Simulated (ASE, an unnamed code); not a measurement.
# Structural relaxation of void in Rb2H4Pd (98 atoms), part 2 of 3

How does void in Rb2H4Pd (98 atoms) relax, and what do bonds, charges and levels look like afterwards?

unnamed code; Kohn-Sham DFT, PBEsol, PAW (set soft_2), plane waves.

The cell: 28 Rb, 56 H and 14 Pd. The main run has no spin polarisation. Sampling is at Γ alone, for a cell whose shortest periodic width is 12 Å.

So far. Step 2 (Single point at the start): Neighbours are counted within 3.43 Å (H-Rb), 2.12 Å (H-Pd).

**3. Cell and atoms relaxed**

The cell is relaxed with the atoms, since the starting lattice needn't suit this functional.

Input file input.yaml:

```yaml
crystal:
  lattice:
    - [11.654, 0.0, 0.0]
    - [0.0, 11.654, 0.0]
    - [0.0, 0.0, 16.99]
  atoms:
    [... the 98 atom lines of step 2 ...]
kpoints:
  mp_grid: { grid: [1, 1, 1] }
hamiltonian:
  xc: pbesol
scf:
  occupations: { method: gaussian, width: 0.05 }
output:
  forces: true
relax:
  f_tol: 0.03
  max_steps: 200
  cell: {}
```

The run is started by

```console
$ dft run input.yaml --threads 4 --pin off --max-ram 8192MiB --backend cpu --events-out ev --progress --plain --runs-dir out
```

Numbers of over 12 decimals in the logs are rounded to 6 here.

The program printed:

```text
[...]
Crystal: 98 atoms, lattice volume = 2307.509 Å³
Basis set: ecut = 420 eV, 45241 PW (Γ), exchange–correlation on 160×160×240 points (8 copies of the dense FFT grid, shifted against one another)
Bands: 378, of which v1, the nominal top of the filled ones, is band 280 counted from 1 (279 counted from 0)
Symmetry: 1 space group operations
[...]
k-points: 1
[...]
SCF iter   1: F=—  HF=-187660.807522 eV  |F-HF|=—  |Δ(HF+E_count)|=         —  Δρ=5.36e-3  dr2=1.27e0  ethr=1.77e-3  ⟨swp⟩=6.0  Hψ=1509  notcnv=0  defer=70
[...]
SCF iter  19: F=-187660.546898 eV  HF=-187660.546898 eV  |F-HF|=7.63e-9  |Δ(HF+E_count)|=   2.22e-8  Δρ=1.24e-6  dr2=7.80e-8  ethr=1.79e-11  ⟨swp⟩=2.0  Hψ=1033  notcnv=0
SCF 1 converged in 19 iterations: F = -187660.546898 eV  dr2 = 7.80e-8
[...]
relax step   1: F+E_penalty+E_count = -187660.54689825 eV  Δ(F+E_penalty+E_count) = +0.000e0 eV  max|allowed force component| = 1.786e0 eV/Å  Δτ_max = 0.0000 Å  P = -0.953 GPa  Ω = 2307.509 Å³  (19 SCF iters, dr2 threshold 1.00e-7 eV, accepted)
[... from here on, the SCF cycles and remarks between the steps are left out ...]
relax step   2: F+E_penalty+E_count = -187662.23232342 eV  Δ(F+E_penalty+E_count) = -1.685e0 eV  max|allowed force component| = 2.160e-1 eV/Å  Δτ_max = 0.1949 Å  P = +0.003 GPa  Ω = 2270.774 Å³  energy of the carried Pulay correction = +1.068e-2 eV  (15 SCF iters, dr2 threshold 9.80e-6 eV, accepted)
relax step   3: F+E_penalty+E_count = -187662.49172740 eV  Δ(F+E_penalty+E_count) = -2.594e-1 eV  max|allowed force component| = 2.578e-1 eV/Å  Δτ_max = 0.1948 Å  P = +0.057 GPa  Ω = 2278.889 Å³  energy of the carried Pulay correction = +8.310e-3 eV  (16 SCF iters, dr2 threshold 2.92e-6 eV, accepted)
relax step   4: F+E_penalty+E_count = -187662.56034508 eV  Δ(F+E_penalty+E_count) = -6.862e-2 eV  max|allowed force component| = 1.517e-1 eV/Å  Δτ_max = 0.1341 Å  P = -0.008 GPa  Ω = 2291.710 Å³  energy of the carried Pulay correction = +4.574e-3 eV  (17 SCF iters, dr2 threshold 4.15e-6 eV, accepted)
relax step   5: F+E_penalty+E_count = -187662.72010090 eV  Δ(F+E_penalty+E_count) = -1.598e-1 eV  max|allowed force component| = 4.722e-1 eV/Å  Δτ_max = 0.1932 Å  P = -0.037 GPa  Ω = 2294.392 Å³  energy of the carried Pulay correction = +3.795e-3 eV  (14 SCF iters, dr2 threshold 1.44e-6 eV, accepted)
relax step   6: F+E_penalty+E_count = -187662.90595904 eV  Δ(F+E_penalty+E_count) = -1.859e-1 eV  max|allowed force component| = 7.489e-1 eV/Å  Δτ_max = 0.1589 Å  P = -0.085 GPa  Ω = 2297.107 Å³  energy of the carried Pulay correction = +3.008e-3 eV  (11 SCF iters, dr2 threshold 9.80e-6 eV, accepted)
relax step   7: F+E_penalty+E_count = -187663.57173586 eV  Δ(F+E_penalty+E_count) = -6.658e-1 eV  max|allowed force component| = 1.663e0 eV/Å  Δτ_max = 0.1949 Å  P = -0.074 GPa  Ω = 2291.543 Å³  energy of the carried Pulay correction = +4.623e-3 eV  (13 SCF iters, dr2 threshold 9.80e-6 eV, accepted)
relax step   8: F+E_penalty+E_count = -187664.52046225 eV  Δ(F+E_penalty+E_count) = -9.487e-1 eV  max|allowed force component| = 2.123e0 eV/Å  Δτ_max = 0.1978 Å  P = -0.055 GPa  Ω = 2287.820 Å³  energy of the carried Pulay correction = +5.705e-3 eV  (13 SCF iters, dr2 threshold 9.80e-6 eV, accepted)
relax step   9: F+E_penalty+E_count = -187665.02569857 eV  Δ(F+E_penalty+E_count) = -5.052e-1 eV  max|allowed force component| = 1.542e0 eV/Å  Δτ_max = 0.1986 Å  P = +0.055 GPa  Ω = 2285.462 Å³  energy of the carried Pulay correction = +6.392e-3 eV  (13 SCF iters, dr2 threshold 9.80e-6 eV, accepted)
relax step  10: F+E_penalty+E_count = -187665.13544122 eV  Δ(F+E_penalty+E_count) = -1.097e-1 eV  max|allowed force component| = 1.453e0 eV/Å  Δτ_max = 0.1946 Å  P = -0.042 GPa  Ω = 2289.828 Å³  energy of the carried Pulay correction = +5.121e-3 eV  (13 SCF iters, dr2 threshold 9.80e-6 eV, accepted)
relax step  11: F+E_penalty+E_count = -187665.28718778 eV  Δ(F+E_penalty+E_count) = -1.517e-1 eV  max|allowed force component| = 7.418e-1 eV/Å  Δτ_max = 0.2000 Å  P = -0.024 GPa  Ω = 2290.807 Å³  energy of the carried Pulay correction = +4.837e-3 eV  (16 SCF iters, dr2 threshold 9.80e-6 eV, accepted)
relax step  12: F+E_penalty+E_count = -187665.35600936 eV  Δ(F+E_penalty+E_count) = -6.882e-2 eV  max|allowed force component| = 1.633e-1 eV/Å  Δτ_max = 0.2000 Å  P = +0.006 GPa  Ω = 2290.272 Å³  energy of the carried Pulay correction = +4.992e-3 eV  (12 SCF iters, dr2 threshold 9.80e-6 eV, accepted)
relax step  13: F+E_penalty+E_count = -187665.40284992 eV  Δ(F+E_penalty+E_count) = -4.684e-2 eV  max|allowed force component| = 3.419e-1 eV/Å  Δτ_max = 0.1982 Å  P = +0.004 GPa  Ω = 2290.337 Å³  energy of the carried Pulay correction = +4.973e-3 eV  (16 SCF iters, dr2 threshold 1.67e-6 eV, accepted)
relax step  14: F+E_penalty+E_count = -187665.44494915 eV  Δ(F+E_penalty+E_count) = -4.210e-2 eV  max|allowed force component| = 4.326e-1 eV/Å  Δτ_max = 0.1946 Å  P = -0.021 GPa  Ω = 2288.794 Å³  energy of the carried Pulay correction = +5.422e-3 eV  (13 SCF iters, dr2 threshold 7.30e-6 eV, accepted)
relax step  15: F+E_penalty+E_count = -187665.49741896 eV  Δ(F+E_penalty+E_count) = -5.247e-2 eV  max|allowed force component| = 2.145e-1 eV/Å  Δτ_max = 0.1956 Å  P = -0.016 GPa  Ω = 2285.767 Å³  energy of the carried Pulay correction = +6.303e-3 eV  (13 SCF iters, dr2 threshold 9.80e-6 eV, accepted)
relax step  16: F+E_penalty+E_count = -187665.53316477 eV  Δ(F+E_penalty+E_count) = -3.575e-2 eV  max|allowed force component| = 5.229e-2 eV/Å  Δτ_max = 0.1951 Å  P = -0.004 GPa  Ω = 2282.258 Å³  energy of the carried Pulay correction = +7.326e-3 eV  (16 SCF iters, dr2 threshold 2.88e-6 eV, accepted)
relax step  17: F+E_penalty+E_count = -187665.53111547 eV  Δ(F+E_penalty+E_count) = +2.049e-3 eV  max|allowed force component| = 1.782e-1 eV/Å  Δτ_max = 0.2000 Å  P = +0.042 GPa  Ω = 2278.916 Å³  energy of the carried Pulay correction = +8.302e-3 eV  (19 SCF iters, dr2 threshold 1.71e-7 eV, rejected (line search))
relax step  18: F+E_penalty+E_count = -187665.54725074 eV  Δ(F+E_penalty+E_count) = -1.409e-2 eV  max|allowed force component| = 3.532e-2 eV/Å  Δτ_max = 0.0994 Å  P = +0.003 GPa  Ω = 2281.731 Å³  energy of the carried Pulay correction = +7.480e-3 eV  (23 SCF iters, accepted)
relax step  19: F+E_penalty+E_count = -187665.55649680 eV  Δ(F+E_penalty+E_count) = -9.246e-3 eV  max|allowed force component| = 4.500e-2 eV/Å  Δτ_max = 0.1000 Å  P = +0.002 GPa  Ω = 2282.650 Å³  energy of the carried Pulay correction = +7.212e-3 eV  (17 SCF iters, dr2 threshold 7.80e-8 eV, accepted)
relax step  20: F+E_penalty+E_count = -187665.56680861 eV  Δ(F+E_penalty+E_count) = -1.031e-2 eV  max|allowed force component| = 1.761e-1 eV/Å  Δτ_max = 0.1477 Å  P = +0.006 GPa  Ω = 2283.707 Å³  energy of the carried Pulay correction = +6.903e-3 eV  (19 SCF iters, dr2 threshold 1.27e-7 eV, accepted)
relax step  21: F+E_penalty+E_count = -187665.56754964 eV  Δ(F+E_penalty+E_count) = -7.410e-4 eV  max|allowed force component| = 5.237e-1 eV/Å  Δτ_max = 0.1906 Å  P = -0.014 GPa  Ω = 2284.362 Å³  energy of the carried Pulay correction = +6.712e-3 eV  (15 SCF iters, dr2 threshold 1.94e-6 eV, accepted)
relax step  22: F+E_penalty+E_count = -187665.57827424 eV  Δ(F+E_penalty+E_count) = -1.072e-2 eV  max|allowed force component| = 2.704e-2 eV/Å  Δτ_max = 0.1439 Å  P = -0.005 GPa  Ω = 2285.655 Å³  energy of the carried Pulay correction = +6.336e-3 eV  (13 SCF iters, dr2 threshold 9.80e-6 eV, accepted)
relax step  23: F+E_penalty+E_count = -187665.58031127 eV  Δ(F+E_penalty+E_count) = -2.037e-3 eV  max|allowed force component| = 1.163e-1 eV/Å  Δτ_max = 0.0879 Å  P = +0.005 GPa  Ω = 2285.702 Å³  energy of the carried Pulay correction = +6.322e-3 eV  (28 SCF iters, accepted)
relax step  24: F+E_penalty+E_count = -187665.58306508 eV  Δ(F+E_penalty+E_count) = -2.754e-3 eV  max|allowed force component| = 2.101e-2 eV/Å  Δτ_max = 0.0597 Å  P = -0.002 GPa  Ω = 2286.199 Å³  energy of the carried Pulay correction = +6.177e-3 eV  (13 SCF iters, dr2 threshold 8.45e-7 eV, accepted)
relax step  25: F+E_penalty+E_count = -187665.58407333 eV  Δ(F+E_penalty+E_count) = -1.008e-3 eV  max|allowed force component| = 4.736e-2 eV/Å  Δτ_max = 0.0661 Å  P = -0.000 GPa  Ω = 2286.447 Å³  energy of the carried Pulay correction = +6.105e-3 eV  (27 SCF iters, accepted)
relax step  26: F+E_penalty+E_count = -187665.58478558 eV  Δ(F+E_penalty+E_count) = -7.123e-4 eV  max|allowed force component| = 1.267e-2 eV/Å  Δτ_max = 0.0241 Å  P = -0.002 GPa  Ω = 2286.477 Å³  energy of the carried Pulay correction = +6.096e-3 eV  (12 SCF iters, dr2 threshold 1.40e-7 eV, accepted)
relax step  27: F+E_penalty+E_count = -187665.57765125 eV  Δ(F+E_penalty+E_count) = +7.134e-3 eV  max|allowed force component| = 1.268e-2 eV/Å  Δτ_max = 0.0000 Å  P = -0.003 GPa  Ω = 2286.477 Å³  stress off target by 9.18e-3 GPa  SCF on the basis re-selected at this cell (its energy is not comparable with the rows above)  (16 SCF iters)
basis re-selected at this cell: Δ(F+E_penalty+E_count) = +7.134e-3 eV, ΔP = -0.000 GPa vs the last step (what re-selecting the basis moved, of the pressure what is left beyond the Pulay correction that the steps carried, after the strain that the cell walked since its last selection, [...]
SCF converged after 16 iterations
Free energy (F): -187665.577651 eV
[...]
Internal energy: -187665.553806 eV  (E = F + TS)
E sigma→0 (E₀):  -187665.565728 eV
Entropy (-TS):   -0.023846 eV (-0.243 meV/atom)
Fermi energy:    3.669122 eV
[...]
--- Forces (eV/Å), atoms counted from 1 ---
  atom   1  Rb    -0.00105428    -0.00030177    -0.00025387
  atom   2  Rb    -0.00180993    -0.00041044    -0.00061822
  atom   3  Rb     0.00052939    -0.00200112     0.00022439
  atom   4  Rb     0.00282857    -0.00215504    -0.00162667
  atom   5  H      0.00011158    -0.00020857     0.00015148
  atom   6  H     -0.00082613    -0.00139922    -0.00077954
  atom   7  H      0.00068231    -0.00137960    -0.00083376
  atom   8  H     -0.00075764     0.00124388     0.00065605
  atom   9  H      0.00075280    -0.00037423     0.00108973
  atom  10  H      0.00034760     0.00006381     0.00371701
  atom  11  H      0.00114556     0.00041273    -0.00117928
  atom  12  H     -0.00152279    -0.00158000     0.00021981
  atom  13  Pd    -0.00109802    -0.00115997     0.00034700
  atom  14  Pd     0.00264607     0.00112388    -0.00172473
[...]
atom  97  H      0.00049853     0.00051228    -0.00149095
  atom  98  Pd    -0.00391132     0.00073259     0.00006305
  max |Σ_I F_I| component: 2.25e-6 eV/Å
--- Stress (GPa, compression-positive) ---
       -0.002396      -0.003174      -0.001660
       -0.003174       0.002299       0.003787
       -0.001660       0.003787      -0.007869
  P = ⅓ Tr σ = -0.0027 GPa (-0.027 kbar)
--- Relaxed structure (26 steps of the walk, 25 accepted, 1 SCFs on fresh bases) ---
  F+E_penalty+E_count = -187665.57765125 eV   max|allowed force component| = 1.268e-2 eV/Å   (the final SCF, on the basis selected at the relaxed cell)
  cell:  # Å, volume = 2286.4774 Å³
    - [11.620853, -0.080075, -0.046883]
    - [-0.080075, 11.658361, -0.047031]
    - [-0.068349, -0.068565, 16.878206]
  atoms:
    - { symbol: Rb, position: [0.00396898, 0.252532, 0.123706] }
    - { symbol: Rb, position: [-0.00660522, 0.269049, 0.373084] }
    - { symbol: Rb, position: [0.252434, 1.002091, 0.121849] }
    - { symbol: Rb, position: [0.231932, 0.00399803, 0.366426] }
[...]
- { symbol: Pd, position: [0.746482, 0.752910, 0.753868] }
```

The job ended after 13 min (4 threads of Arm Neoverse V2, shared host; peak memory 2.7 GiB; 49 min of CPU time).

Step by step (22 of 27):

| step | energy less that of the first step (eV) | largest force component (eV/Å) | pressure (GPa) | volume (Å³) |
| --- | --- | --- | --- | --- |
| 1 | 0.0000 | 1.7858 | -0.95 | 2307.51 |
| 2 | -1.6854 | 0.2160 | 0.00 | 2270.77 |
| 3 | -1.9448 | 0.2578 | 0.06 | 2278.89 |
| 5 | -2.1732 | 0.4722 | -0.04 | 2294.39 |
| 6 | -2.3591 | 0.7489 | -0.08 | 2297.11 |
| 7 | -3.0248 | 1.6635 | -0.07 | 2291.54 |
| 8 | -3.9736 | 2.1234 | -0.05 | 2287.82 |
| 10 | -4.5885 | 1.4528 | -0.04 | 2289.83 |
| 11 | -4.7403 | 0.7418 | -0.02 | 2290.81 |
| 12 | -4.8091 | 0.1633 | 0.01 | 2290.27 |
| 13 | -4.8560 | 0.3419 | 0.00 | 2290.34 |
| 15 | -4.9505 | 0.2145 | -0.02 | 2285.77 |
| 16 | -4.9863 | 0.0523 | 0.00 | 2282.26 |
| 17 | -4.9842 | 0.1782 | 0.04 | 2278.92 |
| 18 | -5.0004 | 0.0353 | 0.00 | 2281.73 |
| 20 | -5.0199 | 0.1761 | 0.01 | 2283.71 |
| 21 | -5.0207 | 0.5237 | -0.01 | 2284.36 |
| 22 | -5.0314 | 0.0270 | 0.00 | 2285.66 |
| 23 | -5.0334 | 0.1163 | 0.00 | 2285.70 |
| 25 | -5.0372 | 0.0474 | 0.00 | 2286.45 |
| 26 | -5.0379 | 0.0127 | 0.00 | 2286.48 |
| 27* | -5.0308 | 0.0127 | 0.00 | 2286.48 |

Relaxation steps marked * repeat the geometry before them on a plane-wave basis chosen anew for their cell, so energy and pressure can jump there. Other such steps can lie between the rows shown. Relaxation step 17 was tried and not accepted.

| cell as run | before | after | change |
| --- | --- | --- | --- |
| a (Å) | 11.654 | 11.621 | -0.3 % |
| b (Å) | 11.654 | 11.659 | +0.0 % |
| c (Å) | 16.990 | 16.878 | -0.7 % |
| α (°) | 90.00 | 90.46 | +0.5 % |
| β (°) | 90.00 | 90.46 | +0.5 % |
| γ (°) | 90.00 | 90.79 | +0.9 % |
| volume (Å³/atom) | 23.55 | 23.33 | -0.9 % |

The atoms that moved most (Å, as changes of fractional coordinates times the final cell):

| atom | dx | dy | dz | length |
| --- | --- | --- | --- | --- |
| H72 | -1.299 | -1.502 | 1.303 | 2.375 |
| H65 | 0.789 | 1.103 | 1.557 | 2.065 |
| H76 | -0.337 | -0.758 | 0.226 | 0.859 |
| H46 | 0.519 | 0.040 | 0.000 | 0.520 |
| H73 | 0.400 | 0.183 | -0.089 | 0.449 |
| Pd52 | 0.424 | 0.108 | -0.033 | 0.439 |
| H49 | 0.414 | 0.051 | -0.087 | 0.426 |
| Rb17 | -0.377 | 0.035 | 0.131 | 0.400 |

The relaxation changed the energy by -51.3 meV/atom, and atoms moved by 0.38 Å r.m.s., 2.4 Å at most.

**4. Distances and neighbours after relaxation**

Bonds before and after, by the cutoffs listed below:

| pair | bonds before | bonds after | mean before (Å) | mean after (Å) | spread before (Å) | spread after (Å) |
| --- | --- | --- | --- | --- | --- | --- |
| H-Rb | 207 | 207 | 2.968 | 2.959 | 0.035 | 0.105 |
| H-Pd | 53 | 53 | 1.675 | 1.645 | 0.033 | 0.017 |

Density 2.86 g/cm³, 23.33 Å³ an atom.

g(r), total and by pair (bins of 0.2 Å):

| r (Å) | total | H-H | H-Rb | H-Pd | Rb-Rb | Rb-Pd | Pd-Pd |
| --- | --- | --- | --- | --- | --- | --- | --- |
| 0.70 | 0.32 | 0.96 | 0.00 | 0.00 | 0.00 | 0.00 | 0.00 |
| 0.90 | 0.00 | 0.00 | 0.00 | 0.00 | 0.00 | 0.00 | 0.00 |
| 1.10 | 0.00 | 0.00 | 0.00 | 0.00 | 0.00 | 0.00 | 0.00 |
| 1.30 | 0.00 | 0.00 | 0.00 | 0.00 | 0.00 | 0.00 | 0.00 |
| 1.50 | 0.15 | 0.00 | 0.00 | 0.94 | 0.00 | 0.00 | 0.00 |
| 1.70 | 3.60 | 0.00 | 0.00 | 22.05 | 0.00 | 0.00 | 0.00 |
| 1.90 | 0.00 | 0.00 | 0.00 | 0.00 | 0.00 | 0.00 | 0.00 |
| 2.10 | 0.00 | 0.00 | 0.00 | 0.00 | 0.00 | 0.00 | 0.00 |
| 2.30 | 1.75 | 5.38 | 0.00 | 0.00 | 0.00 | 0.00 | 0.00 |
| 2.50 | 0.03 | 0.10 | 0.00 | 0.00 | 0.00 | 0.00 | 0.00 |
| 2.70 | 0.28 | 0.00 | 0.84 | 0.00 | 0.00 | 0.00 | 0.00 |
| 2.90 | 3.17 | 0.07 | 9.63 | 0.00 | 0.00 | 0.00 | 0.00 |
| 3.10 | 0.95 | 0.00 | 2.90 | 0.00 | 0.00 | 0.00 | 0.00 |
| 3.30 | 0.57 | 1.40 | 0.33 | 0.00 | 0.00 | 0.00 | 0.00 |
| 3.50 | 1.52 | 1.27 | 0.05 | 0.00 | 0.00 | 13.36 | 0.00 |
| 3.70 | 0.65 | 0.78 | 0.00 | 0.00 | 0.00 | 4.84 | 0.00 |
| 3.90 | 0.13 | 0.23 | 0.00 | 0.00 | 0.30 | 0.32 | 0.00 |
| 4.10 | 0.90 | 1.06 | 0.00 | 0.00 | 6.84 | 0.00 | 0.00 |
| 4.30 | 0.59 | 1.08 | 0.06 | 0.07 | 2.54 | 0.00 | 0.00 |
| 4.50 | 0.26 | 0.17 | 0.36 | 0.28 | 0.46 | 0.00 | 0.00 |
| 4.70 | 1.92 | 0.26 | 3.82 | 3.61 | 0.00 | 0.00 | 0.00 |
| 4.90 | 1.49 | 1.10 | 0.93 | 5.06 | 0.00 | 0.00 | 0.00 |
| 5.10 | 1.61 | 4.47 | 0.13 | 0.67 | 0.00 | 0.00 | 0.00 |
| 5.30 | 0.86 | 1.21 | 1.28 | 0.25 | 0.00 | 0.00 | 0.00 |
| 5.50 | 0.74 | 0.34 | 1.75 | 0.00 | 0.69 | 0.00 | 0.00 |
| 5.70 | 0.84 | 1.06 | 0.67 | 0.11 | 1.64 | 0.00 | 6.23 |
| 5.90 | 1.53 | 1.75 | 0.03 | 1.52 | 5.71 | 0.00 | 11.53 |
| 6.10 | 0.93 | 0.45 | 0.06 | 3.66 | 1.58 | 0.00 | 1.77 |

Bonds by pair of elements; cutoffs follow the first minimum of g(r), held within bounds set by covalent radii, and pairs that aren't listed don't count as bonded:

| pair A-B | cutoff (Å) | bonds | mean length (Å) | spread (Å) | shortest (Å) | B about A | A about B |
| --- | --- | --- | --- | --- | --- | --- | --- |
| H-H | 0.9 | 1 | 0.777 | 0 | 0.777 | 0.036 | 0.036 |
| H-Rb | 3.64 | 207 | 2.96 | 0.105 | 2.70 | 3.70 | 7.39 |
| H-Pd | 2.08 | 53 | 1.65 | 0.017 | 1.56 | 0.946 | 3.79 |

How many atoms have how many bonded neighbours:

| element | mean | 3 | 4 | 5 | 6 | 7 | 8 |
| --- | --- | --- | --- | --- | --- | --- | --- |
| H | 4.68 | 1 | 16 | 39 | 0 | 0 | 0 |
| Pd | 3.79 | 3 | 11 | 0 | 0 | 0 | 0 |
| Rb | 7.39 | 0 | 0 | 2 | 4 | 3 | 19 |

Bond angles, per cent of each kind in bins of 5°:

| angle (°) | H-Rb-H | Rb-H-Rb | Pd-H-Rb | H-Pd-H |
| --- | --- | --- | --- | --- |
| 40–45 | 2.2 | 0.0 | 0.0 | 0.0 |
| 45–50 | 11.9 | 0.0 | 0.0 | 0.0 |
| 50–55 | 0.4 | 0.0 | 0.0 | 0.0 |
| 55–60 | 0.1 | 0.0 | 0.0 | 0.0 |
| 60–65 | 0.1 | 0.0 | 0.0 | 0.0 |
| 65–70 | 0.7 | 0.0 | 0.0 | 0.0 |
| 70–75 | 8.4 | 0.4 | 0.0 | 0.0 |
| 75–80 | 4.0 | 0.7 | 0.0 | 0.0 |
| 80–85 | 1.3 | 4.5 | 0.5 | 0.0 |
| 85–90 | 6.5 | 41.3 | 1.0 | 32.0 |
| 90–95 | 11.9 | 14.7 | 10.2 | 34.7 |
| 95–100 | 1.5 | 4.5 | 62.9 | 0.0 |
| 100–105 | 0.1 | 0.7 | 25.4 | 0.0 |
| 105–110 | 1.0 | 0.0 | 0.0 | 0.0 |
| 110–115 | 5.2 | 0.0 | 0.0 | 0.0 |
| 115–120 | 20.0 | 0.0 | 0.0 | 0.0 |
| 120–125 | 14.2 | 0.0 | 0.0 | 0.0 |
| 125–130 | 1.6 | 0.0 | 0.0 | 0.0 |
| 130–135 | 1.2 | 0.0 | 0.0 | 0.0 |
| 135–140 | 0.1 | 0.0 | 0.0 | 0.0 |
| 140–145 | 0.0 | 0.0 | 0.0 | 0.0 |
| 145–150 | 0.1 | 0.7 | 0.0 | 0.0 |
| 150–155 | 0.3 | 1.4 | 0.0 | 0.0 |
| 155–160 | 1.9 | 5.9 | 0.0 | 0.0 |
| 160–165 | 3.3 | 16.1 | 0.0 | 0.0 |
| 165–170 | 1.2 | 7.7 | 0.0 | 0.0 |
| 170–175 | 0.0 | 1.4 | 0.0 | 1.3 |
| 175–180 | 0.0 | 0.0 | 0.0 | 32.0 |

Bond angles (no mean is given where the spread exceeds 20°):

| angle | count | mean (°) | spread (°) |
| --- | --- | --- | --- |
| H-Rb-H | 675 | - | - |
| Rb-H-Rb | 286 | - | - |
| Pd-H-Rb | 197 | 98.3 | 3 |
| H-Pd-H | 75 | - | - |
| H-H-Rb | 6 | 83.4 | 19.5 |

By these cutoffs 70 % of H atoms have 5, 79 % of Pd atoms have 4 and 68 % of Rb atoms have 8 bonded neighbours.

(Continued in part 3 of 3.)

[Logs are printed without paths, hosts, clocks, repeated set-up lines and the standing remarks that a program may print on its own settings, such as how far it seeks lower states.]

[Hosts, paths, dates, database ids (printed as entryN), source tags and the programs' standing remarks are cut or masked in the printed files.]
